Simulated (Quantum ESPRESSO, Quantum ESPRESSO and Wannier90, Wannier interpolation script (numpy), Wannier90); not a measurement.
# Strain and the Hall conductivities of Mo

Aim: follow the Hall conductivities of Mo as the cell is strained.

Program: Quantum ESPRESSO and Wannier90. Level of theory: PBE, plane waves, spinors with spin–orbit coupling; Wannier interpolation. Results are calculated unless marked as measured.

Most raw output is cut from this account.

## 1. Starting point

Symmetry: Im-3m, No. 229, cubic system. The conventional cell has a = 3.147 Å, b = 3.147 Å, c = 3.147 Å, α = 90.00°, β = 90.00°, γ = 90.00°. Nearest to Mo lie 8 Mo at 2.73 Å.

The cell is taken from the Crystallography Open Database. 

## 2. Self-consistent run, Quantum ESPRESSO

A spin Hall current needs spin–orbit coupling here, so the states are spinors from the start. The run fixes the density and the energy scale for the windows of the Wannier step.

Input file scf.in:

```
&control
  calculation = 'scf', prefix = 'w', outdir = './tmp', pseudo_dir = './pseudo'
/
&system
  ibrav = 0, nat = 1, ntyp = 1
  ecutwfc = 68
  occupations = 'smearing', smearing = 'fd', degauss = 0.003675
  nbnd = 29
  noncolin = .true., lspinorb = .true.
/
&electrons
  conv_thr = 1e-09, mixing_beta = 0.4, mixing_mode = 'plain', electron_maxstep = 100
/
CELL_PARAMETERS angstrom
 -1.57341500 1.57341500 1.57341500
 1.57341500 -1.57341500 1.57341500
 1.57341500 1.57341500 -1.57341500
ATOMIC_SPECIES
 Mo 1.0 Mo.upf
ATOMIC_POSITIONS crystal
 Mo 0.00000000 0.00000000 0.00000000
K_POINTS automatic
 9 9 9 0 0 0
```

Command:

```sh
> OMP_NUM_THREADS=1 mpirun -n 4 pw.x -nk 4 -in scf.in > scf.out
```

Wall time 6.7 s (4 MPI ranks of Arm Neoverse V2, shared host).

Read from the output:

```
Fermi energy : 21.43 eV
```

The run, held to time reversal, converged; its Fermi energy lies at 21.43 eV on this program's zero.

## 3. States on the Wannier mesh

This interface needs every point of a uniform mesh, without symmetry, and many empty states for the outer window.

Input file nscf.in:

```
&control
  calculation = 'nscf', prefix = 'w', outdir = './tmp', pseudo_dir = './pseudo', verbosity = 'low'
/
&system
  ibrav = 0, nat = 1, ntyp = 1
  ecutwfc = 68
  occupations = 'smearing', smearing = 'fd', degauss = 0.003675
  nbnd = 46
  noncolin = .true., lspinorb = .true.
  nosym = .true., noinv = .true.
/
&electrons
  conv_thr = 1e-09, mixing_beta = 0.4, mixing_mode = 'plain', electron_maxstep = 100, diago_full_acc = .true.
/
CELL_PARAMETERS angstrom
 -1.57341500 1.57341500 1.57341500
 1.57341500 -1.57341500 1.57341500
 1.57341500 1.57341500 -1.57341500
ATOMIC_SPECIES
 Mo 1.0 Mo.upf
ATOMIC_POSITIONS crystal
 Mo 0.00000000 0.00000000 0.00000000
K_POINTS crystal
216
 0.0000000000 0.0000000000 0.0000000000 0.00462963
 0.0000000000 0.0000000000 0.1666666667 0.00462963
 0.0000000000 0.0000000000 0.3333333333 0.00462963
 ... (the rest of the uniform mesh)
```

Command:

```sh
> OMP_NUM_THREADS=1 mpirun -n 4 pw.x -nk 4 -in nscf.in > nscf.out
```

Elapsed: 55 s, on 4 MPI ranks; 3.7 min of CPU time.

## 4. Overlaps, projections and spin matrices

Overlaps between neighbouring points give spreads and the position operator; the spin matrices serve the spin current.

Input file pw2wan.in:

```
&inputpp
  outdir = './tmp', prefix = 'w', seedname = 'w'
  write_mmn = .true., write_amn = .true., write_spn = .true., spn_formatted = .true.
/
```

Command:

```sh
> OMP_NUM_THREADS=1 mpirun -n 4 pw2wannier90.x -in pw2wan.in > pw2wannier90.out
```

It took 20 s on 4 MPI ranks; 78 s of CPU time.

## 5. Wannier90

Wannier90 first disentangles the subspace, then fixes the gauge.

Input file w.win:

```
num_wann = 18
num_bands = 38
exclude_bands = 1-8
dis_win_max = 62.33
dis_froz_max = 24.43
dis_num_iter = 200
dis_conv_tol = 1e-7
dis_mix_ratio = 0.8
num_iter = 200
conv_tol = 1e-6
conv_window = 4
num_print_cycles = 50
guiding_centres = true
spinors = true
spn_formatted = true
write_u_matrices = true
begin projections
f=0.000000,0.000000,0.000000:s;p;d
end projections
begin unit_cell_cart
ang
 -1.57341500 1.57341500 1.57341500
 1.57341500 -1.57341500 1.57341500
 1.57341500 1.57341500 -1.57341500
end unit_cell_cart
begin atoms_frac
Mo 0.00000000 0.00000000 0.00000000
end atoms_frac
mp_grid = 6 6 6
begin kpoints
 0.0000000000 0.0000000000 0.0000000000
 0.0000000000 0.0000000000 0.1666666667
 0.0000000000 0.0000000000 0.3333333333
 ... (the rest of the uniform mesh)
end kpoints
```

Command:

```sh
> OMP_NUM_THREADS=1 mpirun -n 4 wannier90.x w > wannier90.out
```

Read from the output:

```
gauge-invariant spread : 16.47 Å²
diagonal spread        : 0.008182 Å²
off-diagonal spread    : 3.092 Å²
total spread           : 19.57 Å²
```

Interpolated by postw90 (geninterp) along a path through the zone, the model misses the run's bands near the Fermi energy by 13 meV r.m.s. (48 meV at most).

## 6. Sums over the zone

The spin Berry curvature peaks sharply where spin–orbit coupling splits states near the Fermi energy, so the sum is repeated on finer meshes, and a temperature smooths the occupation step.

A script takes Wannier90's subspace and gauge as they are, with no iterations of its own, and reads the exact spin matrices. Pairs of states closer than 0.02 eV are damped in the spin and orbital sums (the key broadening serves the optics alone). Meshes are rounded to multiples of the Wannier mesh, and the results are averaged over the point group, which imposes its zeros and equalities. The key l_leaves_out drops the listed p shells from the orbital operator. 

Input file berry.in:

```
seed = w
model = wannier90
reduce_mesh = true
fermi_energy = 21.43306
temperature = 300
threads = 4
electrons = 6
meshes = 42 42 42  96 96 96  144 144 144
outer_window = 14.02 62.33
frozen_window = 14.02 24.43
l_leaves_out = 2  # p shells of the metals
broadening = 0.05
```

Command:

```sh
> python berry.py berry.in
```

The job ended after 29 s (4 threads; peak memory 0.33 GiB).

Counting electrons on the dense mesh moves the Fermi energy by +45 meV from the typed one; the mesh and smearing of the self-consistent run and the miss of the model all enter. All sums of the script use the moved value.

The model follows the run's bands within 1.5 eV of the Fermi energy to 13 meV r.m.s. and 48 meV at worst, inside the 50 and 400 meV that were set as limits.

On the meshes from coarse to fine the spin Hall component z:xy at 300 K reads -266, -267 and -268 (hbar/e) S/cm. The last step changes it by under 1 %, so at the Fermi energy the sum has settled for this model.

T = 300 K, mesh [144, 144, 144]. Table of spin Hall conductivity, z:xy = x:yz = y:zx by shift of the Fermi energy, zero at the neutral filling:

```csv
shift of the Fermi energy (eV),"spin Hall conductivity, z:xy = x:yz = y:zx ((hbar/e) S/cm)"
-1.50,-276
-1.40,-333
-1.35,-318
-1.25,-337
-1.20,-365
-1.10,-410
-1.00,-403
-0.95,-393
-0.85,-375
-0.75,-359
-0.70,-353
-0.60,-340
-0.55,-332
-0.45,-313
-0.35,-298
-0.30,-292
-0.20,-283
-0.10,-275
-0.05,-271
0.00,-268
0.05,-265
0.10,-262
0.20,-254
0.30,-243
0.35,-238
0.45,-230
0.55,-224
0.60,-221
0.70,-216
0.75,-214
0.85,-210
0.95,-205
1.00,-203
1.10,-189
1.20,-176
1.25,-161
1.35,-30
1.40,78.4
1.50,165
```

## 7. The state with spin–orbit coupling, Quantum ESPRESSO

The cell is changed (axial strain -0.040, counted from the unstrained cell), and the chain is run anew.

The cell differs from the one that the last finished run ended in (α 109.5 → 107.9°, β 109.5 → 107.9°, γ 109.5 → 112.7°; other edges change by under 0.2 %).

scf.in: that of step 2 with these lines changed.

```diff
@@ -14,5 +14,5 @@
 CELL_PARAMETERS angstrom
- -1.57341500 1.57341500 1.57341500
- 1.57341500 -1.57341500 1.57341500
- 1.57341500 1.57341500 -1.57341500
+ -1.60585996 1.60585996 1.51047840
+ 1.60585996 -1.60585996 1.51047840
+ 1.60585996 1.60585996 -1.51047840
 ATOMIC_SPECIES
```

Command:

```sh
> OMP_NUM_THREADS=1 mpirun -n 4 pw.x -nk 4 -in scf.in > scf.out
```

Wall time 13 s (4 MPI ranks); 53 s of CPU time.

Read from the output:

| Quantity | Value |
| --- | --- |
| Fermi energy | 21.45 eV |

The run, held to time reversal, converged; its Fermi energy lies at 21.45 eV on this program's zero.

## 8. Wannier90

Wannier90 is run for this member, with up to 200 localisation steps.

w.win: that of step 5 with these lines changed.

```diff
@@ -3,4 +3,4 @@
 exclude_bands = 1-8
-dis_win_max = 62.33
-dis_froz_max = 24.43
+dis_win_max = 62.26
+dis_froz_max = 24.45
 dis_num_iter = 200
@@ -21,5 +21,5 @@
 ang
- -1.57341500 1.57341500 1.57341500
- 1.57341500 -1.57341500 1.57341500
- 1.57341500 1.57341500 -1.57341500
+ -1.60585996 1.60585996 1.51047840
+ 1.60585996 -1.60585996 1.51047840
+ 1.60585996 1.60585996 -1.51047840
 end unit_cell_cart
```

Command:

```sh
> OMP_NUM_THREADS=1 mpirun -n 4 wannier90.x w > wannier90.out
```

This step gave:

```yaml
gauge_invariant_spread: 16.50 Å²
diagonal_spread: 0.008080 Å²
off_diagonal_spread: 3.181 Å²
total_spread: 19.69 Å²
```

Interpolated by postw90 (geninterp) along a path through the zone, the model misses the run's bands near the Fermi energy by 14 meV r.m.s. (50 meV at most).

## 9. Interpolation on dense meshes

The same sums are made on Wannier90's model.

Input file berry.in:

```
seed = w
model = wannier90
reduce_mesh = true
fermi_energy = 21.45371
temperature = 300
threads = 4
electrons = 6
meshes = 30 30 30  60 60 60  96 96 96
outer_window = 14.02 62.26
frozen_window = 14.02 24.45
l_leaves_out = 2  # p shells of the metals
broadening = 0.05
```

Command:

```sh
> python berry.py berry.in
```

Wall time 20 s (4 threads); peak memory 0.33 GiB.

The model follows the run's bands within 1.5 eV of the Fermi energy to 14 meV r.m.s. and 50 meV at worst, inside the 50 and 400 meV that were set as limits.

On the meshes from coarse to fine the spin Hall component z:xy at 300 K reads -282, -290 and -292 (hbar/e) S/cm. The last step changes it by under 1 %, so at the Fermi energy the sum has settled for this model.

## 10. The other members

The remaining members follow the same steps, on meshes that follow the cell. Their meshes and the values on the three meshes of the zone sum are listed; a run whose values don't stand shows the reason.

```csv
run,SCF mesh,Wannier mesh,finest sum,spin Hall value on the three meshes
axial strain -0.030,9×9×9,6×6×6,96×96×96,"-284, -281, -279"
axial strain -0.020,9×9×9,6×6×6,96×96×96,"-278, -271, -272"
axial strain -0.010,9×9×9,6×6×6,96×96×96,"-261, -271, -267"
axial strain +0.010,9×9×9,6×6×6,96×96×96,"-282, -270, -273"
axial strain +0.020,9×9×9,6×6×6,96×96×96,"-280, -283, -280"
axial strain +0.030,9×9×9,6×6×6,96×96×96,"-283, -292, -292"
axial strain +0.040,9×9×9,6×6×6,96×96×96,"-309, -305, -308"
```

## 11. Trends

```csv
run,spin Hall conductivity ((hbar/e) S/cm),"miss along the path near the Fermi energy, r.m.s. (eV)"
unstrained,-268,0.0131
axial strain -0.040,-292,0.0136
axial strain -0.030,-279,0.0139
axial strain -0.020,-272,0.0126
axial strain -0.010,-267,0.0137
axial strain +0.010,-273,0.0136
axial strain +0.020,-280,0.012
axial strain +0.030,-292,0.016
axial strain +0.040,-308,0.0178
```

The runs together, line z:xy. Spin Hall conductivity, z:xy against shift of the Fermi energy, zero at the neutral filling; values in (hbar/e) S/cm:

```csv
shift of the Fermi energy (eV),unstrained,axial strain -0.040,axial strain -0.030,axial strain -0.020,axial strain -0.010,axial strain +0.010
-1.4,-333,-459,-487,-481,-446,-230
-1.2,-365,-599,-645,-573,-447,-331
-1.0,-403,-566,-493,-447,-419,-396
-0.8,-366,-412,-390,-378,-372,-358
-0.6,-340,-360,-351,-346,-344,-332
-0.4,-304,-316,-309,-305,-304,-301
-0.2,-283,-296,-287,-282,-280,-286
0.0,-268,-292,-279,-271,-267,-273
0.2,-254,-285,-269,-261,-254,-255
0.4,-234,-268,-250,-241,-235,-232
0.6,-221,-254,-229,-223,-221,-217
0.8,-212,-251,-220,-206,-209,-207
1.0,-203,-300,-216,-198,-199,-190
1.2,-176,-199,-239,-162,-140,-178
1.4,78.4,-38.7,-14.7,-29.0,48.7,125
```

The three components z:xy, x:yz and y:zx, in (ħ/e) S/cm:

```csv
run,z:xy,x:yz,y:zx
unstrained,-268,-268,-268
axial strain -0.040,-292,-318,-331
axial strain -0.030,-279,-292,-302
axial strain -0.020,-272,-278,-284
axial strain -0.010,-267,-270,-271
axial strain +0.010,-273,-264,-271
axial strain +0.020,-280,-266,-281
axial strain +0.030,-292,-268,-291
axial strain +0.040,-308,-274,-305
```

## 12. A fit, tried on a run left out

If no state crosses the Fermi energy abruptly, the value should move smoothly with the strain ε, and a parabola σ = c0 + c1 ε + c2 ε² should hold the slope and its change. Runs flagged as in doubt, or whose last mesh step exceeds 10 %, are not used. The run “axial strain +0.030” is left out of the fit.

```csv
ε,computed ((hbar/e) S/cm),fit,residual
-0.040,-292,-291,-1
-0.030,-279,-280,1
-0.020,-272,-272,0
-0.010,-267,-268,1
0.000,-268,-268,0
0.010,-273,-272,-1
0.020,-280,-280,0
0.040,-308,-308,0
```

Least squares gives c0 = -267.9, c1 = -209.2 and c2 = -19940 (hbar/e) S/cm, with an r.m.s. residual of 0.55. At ε = 0.030 the fit gives (-267.9) + (-209.2) × (0.030) + (-19940) × (0.030)² = -292, and the run left out has -292.

## 13. Outcome

| Property | Result |
| --- | --- |
| spin Hall conductivity z:xy, unstrained | -268 (hbar/e) S/cm |
| spin Hall conductivity z:xy, axial strain -0.040 | -292 (hbar/e) S/cm |
| spin Hall conductivity z:xy, axial strain -0.030 | -279 (hbar/e) S/cm |
| spin Hall conductivity z:xy, axial strain -0.020 | -272 (hbar/e) S/cm |
| spin Hall conductivity z:xy, axial strain -0.010 | -267 (hbar/e) S/cm |
| spin Hall conductivity z:xy, axial strain +0.010 | -273 (hbar/e) S/cm |
| spin Hall conductivity z:xy, axial strain +0.020 | -280 (hbar/e) S/cm |
| spin Hall conductivity z:xy, axial strain +0.030 | -292 (hbar/e) S/cm |
| spin Hall conductivity z:xy, axial strain +0.040 | -308 (hbar/e) S/cm |

**Reading.** The component that moves most, y:zx, spans -331 to -268 (ħ/e) S/cm over the 9 runs whose values stand, and z:xy spans -308 to -267. The fit misses the run left out by 0 (hbar/e) S/cm, against a spread of 41 over the series. All runs share the errors of the recipe, which such a test can't show. Axial strain changes the main axis by the stated share at fixed volume. Only the intrinsic part is computed; wherever there are carriers, scattering adds side-jump and skew parts of either sign.

[Logs and program files are shortened in this print: banners, set-up blocks, solver, clock and traceback lines can be left out without a mark of their own.]

[Logs are printed without paths, hosts, clocks, repeated set-up lines and the standing remarks that a program may print on its own settings, such as how far it seeks lower states.]

[Hosts, paths, dates, database ids (printed as entryN), source tags and the programs' standing remarks are cut or masked in the printed files.]

[Where a cell is said to come from a database of computed structures, the database is the Materials Project.]

[Lattice constants of own cells that a recipe calls measured were typed without a cited source.]

[This study's Quantum ESPRESSO runs used version 7.5.]
